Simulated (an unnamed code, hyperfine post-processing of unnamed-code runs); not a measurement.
# Hyperfine shifts in Na3CoPCO7 from spin-polarised DFT, part 2 of 2

How far does Co shift the 31P, 23Na and 13C resonances of Na3CoPCO7 at 298 K?

DFT, PBEsol+U, plane-wave PAW, default files, collinear spin, scalar-relativistic.

So far. Step 2 (Saturated spin state): Spin density in the ac plane at fractional y = 0.229, with atoms of Co and P and Na and O and C within 0.2 Å of it.

### Step 3. Spin flips

Above the ordering point the moments are not free: their couplings set the Weiss constant, which scales every shift. Reversing one ion measures these couplings, and shows at once how much of each shift that ion sends.

Input file input.yaml:

```yaml
crystal:
  lattice:
    - [5.297555479, 0.0, 0.0]
    - [0.0, 6.6227790152, 0.0]
    - [-0.0270636463, 0.0, 8.9974292515]
  atoms:
    - { symbol: Co, position: [0.4670020061, 0.2492856817, 0.206266883], spin: -2.5 }
    - { symbol: Co, position: [0.5329979939, 0.7492856817, 0.793733117], spin: 2.5 }
    - { symbol: P, position: [0.5182687778, 0.737458782, 0.1517208405] }
    - { symbol: P, position: [0.4817312222, 0.237458782, 0.8482791595] }
    - { symbol: Na, position: [0.4979099006, 0.9860160737, 0.4953874402] }
    - { symbol: Na, position: [0.0618165484, 0.7324779332, 0.3308203163] }
    - { symbol: Na, position: [0.0082294303, 0.9892148661, 0.0073818582] }
    - { symbol: Na, position: [0.9917705697, 0.4892148661, 0.9926181418] }
    - { symbol: Na, position: [0.9381834516, 0.2324779332, 0.6691796837] }
    - { symbol: Na, position: [0.5020900994, 0.4860160737, 0.5046125598] }
    - { symbol: O, position: [0.1618183819, 0.2404887927, 0.4501943704] }
    - { symbol: O, position: [0.7577537038, 0.2311654546, 0.3743408959] }
    - { symbol: O, position: [0.4296333913, 0.5511634508, 0.2469496279] }
    - { symbol: O, position: [0.4229138934, 0.924170817, 0.2410208463] }
    - { symbol: O, position: [0.0730996422, 0.2330184184, 0.2074213374] }
    - { symbol: O, position: [0.8059809321, 0.7366797236, 0.1339835746] }
    - { symbol: O, position: [0.3831170527, 0.7286967082, 0.9978396767] }
    - { symbol: O, position: [0.6168829473, 0.2286967082, 0.0021603233] }
    - { symbol: O, position: [0.1940190679, 0.2366797236, 0.8660164254] }
    - { symbol: O, position: [0.9269003578, 0.7330184184, 0.7925786626] }
    - { symbol: O, position: [0.5770861066, 0.424170817, 0.7589791537] }
    - { symbol: O, position: [0.5703666087, 0.0511634508, 0.7530503721] }
    - { symbol: O, position: [0.2422462962, 0.7311654546, 0.6256591041] }
    - { symbol: O, position: [0.8381816181, 0.7404887927, 0.5498056296] }
    - { symbol: C, position: [-0.001505132, 0.2348562979, 0.3431823837] }
    - { symbol: C, position: [1.001505132, 0.7348562979, 0.6568176163] }
magnetization:
  spin_polarized: true
kpoints:
  mp_grid: { grid: [4, 4, 3] }
scf:
  lower_state_search: "off"
  occupations: { method: fermi_dirac, width: 0.02 }
hamiltonian:
  xc: pbesol
  hubbard: [{ species: Co, l: d, u_eff: 3.3 }]
output:
  efg:
    contact_densities: true
    quadrupole_moments_barn: { Co: 0.42, Na: 0.104, O: -0.02558 }
  forces: false
```

The run is started by

```
> dft run input.yaml --threads 4 --pin off --max-ram 16384MiB --backend cpu --events-out ev --progress --plain --runs-dir out
```

Output:

```text
[a pick of lines, long numbers rounded; other set-up, energy and force rows are left out]
[...]
atom   1  Co V_zz =    -8.865463   η = 0.3466   by run symmetry: allowed   C_q = -90.0337 MHz
[...]
atom   2  Co V_zz =    -8.867844   η = 0.3469   by run symmetry: allowed   C_q = -90.0579 MHz
[...]
atom   3  P  V_zz =    -1.312049   η = 0.9320   by run symmetry: allowed
[...]
atom   4  P  V_zz =    -1.312070   η = 0.9319   by run symmetry: allowed
[...]
atom   5  Na V_zz =    -1.164781   η = 0.1983   by run symmetry: allowed   C_q = -2.9291 MHz
[...]
atom   6  Na V_zz =    +1.643450   η = 0.3488   by run symmetry: allowed   C_q = +4.1328 MHz
[...]
atom   7  Na V_zz =    -1.543928   η = 0.6296   by run symmetry: allowed   C_q = -3.8825 MHz
[...]
atom   8  Na V_zz =    -1.543725   η = 0.6300   by run symmetry: allowed   C_q = -3.8820 MHz
[...]
atom  16  O  V_zz =    +8.082069   η = 0.0226   by run symmetry: allowed   C_q = -4.9989 MHz
[...]
atom  17  O  V_zz =    +9.140429   η = 0.3951   by run symmetry: allowed   C_q = -5.6536 MHz
[...]
atom  18  O  V_zz =    +9.140254   η = 0.3951   by run symmetry: allowed   C_q = -5.6534 MHz
[...]
atom  19  O  V_zz =    +8.082111   η = 0.0225   by run symmetry: allowed   C_q = -4.9990 MHz
[...]
atom  20  O  V_zz =   +11.130288   η = 0.6745   by run symmetry: allowed   C_q = -6.8843 MHz
[...]
atom  21  O  V_zz =    +8.623361   η = 0.3174   by run symmetry: allowed   C_q = -5.3337 MHz
[...]
atom  22  O  V_zz =    +8.816030   η = 0.3922   by run symmetry: allowed   C_q = -5.4529 MHz
[...]
atom  23  O  V_zz =   +12.047682   η = 0.4613   by run symmetry: allowed   C_q = -7.4518 MHz
[...]
atom  24  O  V_zz =   +11.554713   η = 0.8834   by run symmetry: allowed   C_q = -7.1468 MHz
[...]
atom  25  C  V_zz =    +2.325330   η = 0.1748   by run symmetry: allowed
[...]
atom  26  C  V_zz =    +2.325334   η = 0.1748   by run symmetry: allowed
[...]
Occupation matrices written to <dir>
```

The job ended after 1.8 min (4 threads of Intel Xeon 6975P-C (Granite Rapids), shared host; peak memory 2.3 GiB).

The parallel state has -28876.4227 eV at zero smearing. Each flip reverses one ion with all its periodic images. It gives an energy and, by half the change of the contact field, the share of that set of ions in each shift at 298 K (ppm; atoms of one site can get unlike shares):

| atom reversed | energy (eV) | change (meV) | P | Na(1) | Na(2) | Na(3) | C | O(1) | O(2) |
| --- | --- | --- | --- | --- | --- | --- | --- | --- | --- |
| Co1 | -28876.4222 | 0.5 | 1500 / 2150 | -49 / 4.2 | 105 / 183 | -31 | 3.1 / 589 | 10 / 2160 | 56 / 9310 |

In mean-field theory Θ = ΔE (S + 1) / (6 S k_B): Θ = 2 K. Couplings between an ion and its own images are missing, and in this cell images lie no farther than 1.2 times the shortest distance between magnetic ions, so couplings that may matter are lost and this Θ is not relied on. Θ = 0 is used for the shifts.

### Step 4. Other levels of theory

Spin transfer to the ligands hangs on how far the functional delocalises the open shell, so other levels show how much the fields depend on it.

Contact fields (T) with all moments parallel; times on 4 threads of Intel Xeon 6975P-C (Granite Rapids), shared host. Each level takes the cutoff that its files ask for.

| level | moment (μB) | time | P | Na(1) | Na(2) | Na(3) | C | O(1) |
| --- | --- | --- | --- | --- | --- | --- | --- | --- |
| PBEsol +U Co 3.3 eV | 6.00 | 88 s | 0.972 | -0.0120 | 0.0768 | -0.0165 | 0.158 | 0.578 |
| r2SCAN +U Co 1 eV | 6.00 | 2.5 min | 0.913 | -0.0336 | 0.0569 | -0.0258 | 0.0966 | 0.633 |
| LDA +U Co 5 eV | 6.00 | 2.8 min | 0.864 | -0.0117 | 0.0697 | -0.0147 | 0.142 | 0.509 |

### Step 5. Shifts at temperature

The shift is δ = B · g μB (S + 1) / (3 k_B (T − Θ)) with g = 2; at 298 K and Θ = 0 K one tesla gives 3757 ppm. The anisotropy is a sum over point dipoles on the Co ions, scaled alike; on atoms bound to Co, spin in their own p shell adds an anisotropy that this leaves out.

| site | nucleus | δ_iso (ppm) | reduced anisotropy (ppm) | asymmetry |
| --- | --- | --- | --- | --- |
| P | 31P | 3650 | -702 | 0.83 |
| Na(1) | 23Na | -45 | 1250 | 0.06 |
| Na(2) | 23Na | 288 | 121 | 0.58 |
| Na(3) | 23Na | -62 | -701 | 0.49 |
| C | 13C | 592 | 1130 | 0.45 |
| O(1) | 17O | 2170 | 888 | 0.32 |
| O(2) | 17O | 9360 | 1970 | 0.17 |
| O(3) | 17O | 13400 | 2400 | 0.11 |
| O(4) | 17O | 10600 | 1950 | 0.14 |
| O(5) | 17O | 9090 | 2800 | 0.00 |
| O(6) | 17O | 54 | -236 | 0.28 |
| O(7) | 17O | 10800 | 2300 | 0.19 |

The reduced anisotropy is δ_zz − δ_iso, with zz the principal value farthest from δ_iso. The Weiss constant adds its own doubt: exchange couplings from semilocal functionals with a U can miss even their sign, and a Θ lower by 100 K would lower every shift by 25 %.

23Na MAS at 2.35 T (26.5 MHz), 60 kHz, 298 K; contact and dipolar shift alone, no orbital or quadrupolar part; lines under 1.5 % of the strongest are left out. NMR lines, with heights relative to the strongest:

| position (ppm) | label | intensity |
| --- | --- | --- |
| -2310.9 | Na(1) -1 | 2.1 |
| -62.0 | Na(3) centre | 99 |
| -45.2 | Na(1) centre | 96 |
| 288.4 | Na(2) centre | 100 |
| 2220.5 | Na(1) +1 | 1.8 |

### Step 6. Summary of results

* spin of Co: 1.50
* Weiss constant, mean field (rough, not used): 2 K
* 31P contact shift at 298 K, Θ = 0 K: 3650 ppm
* 23Na contact shift at 298 K, Θ = 0 K: -45, 288, -62 ppm
* 13C contact shift at 298 K, Θ = 0 K: 592 ppm
* 17O contact shift at 298 K, Θ = 0 K: 2170, 9360, 13400, 10600, 9090, 54, 10800 ppm

What this shows: At 298 K the Co moments shift 31P on P by 3650 ppm, 23Na on Na(1) by -45 ppm, 23Na on Na(2) by 288 ppm, 23Na on Na(3) by -62 ppm, 13C on C by 592 ppm and 17O on O(1) by 2170 ppm, scaled with a pure Curie law. No measured Weiss constant is at hand, and the one from single flips is too rough to scale with, so the shifts are given for a pure Curie law; each 30 K of Θ would move them by about 10 %. Over the levels shown that keep the moment, the field at P runs from 0.864 T (LDA +U Co 5 eV) to 0.972 T (PBEsol +U Co 3.3 eV). 1 further run of this session (trial settings, or flips that did not finish) is not shown. The shift of Na(1) and Na(3) is negative: the spin density at the nucleus is opposite to the Co moments, the mark of spin polarisation outweighing delocalisation. All this holds only well above the ordering temperature and the strongest exchange, neither of which is computed. The orbital (chemical) shift and the pseudocontact shift from g anisotropy are not included. The moment is taken as spin only; Co in this state can carry an orbital part, which raises the real effective moment. For anions bound to the magnetic ion the point-dipole anisotropy lacks the spin in their own p orbitals, and their lines are broad and relax fast. On O(1) and O(6) total and valence fields differ by over a quarter of the total (by up to 1.8 times the total); that core part hangs on the functional and on the program's treatment of the cores, and where it exceeds the total neither size nor sign of the shift is settled. The dipole sum is for a spherical crystallite; bulk susceptibility, which broadens real lines, and quadrupolar couplings are left out.

[Logs are printed without paths, hosts, clocks, repeated set-up lines and the standing remarks that a program may print on its own settings, such as how far it seeks lower states.]

[Hosts, paths, dates, database ids (printed as entryN), source tags and the programs' standing remarks are cut or masked in the printed files.]
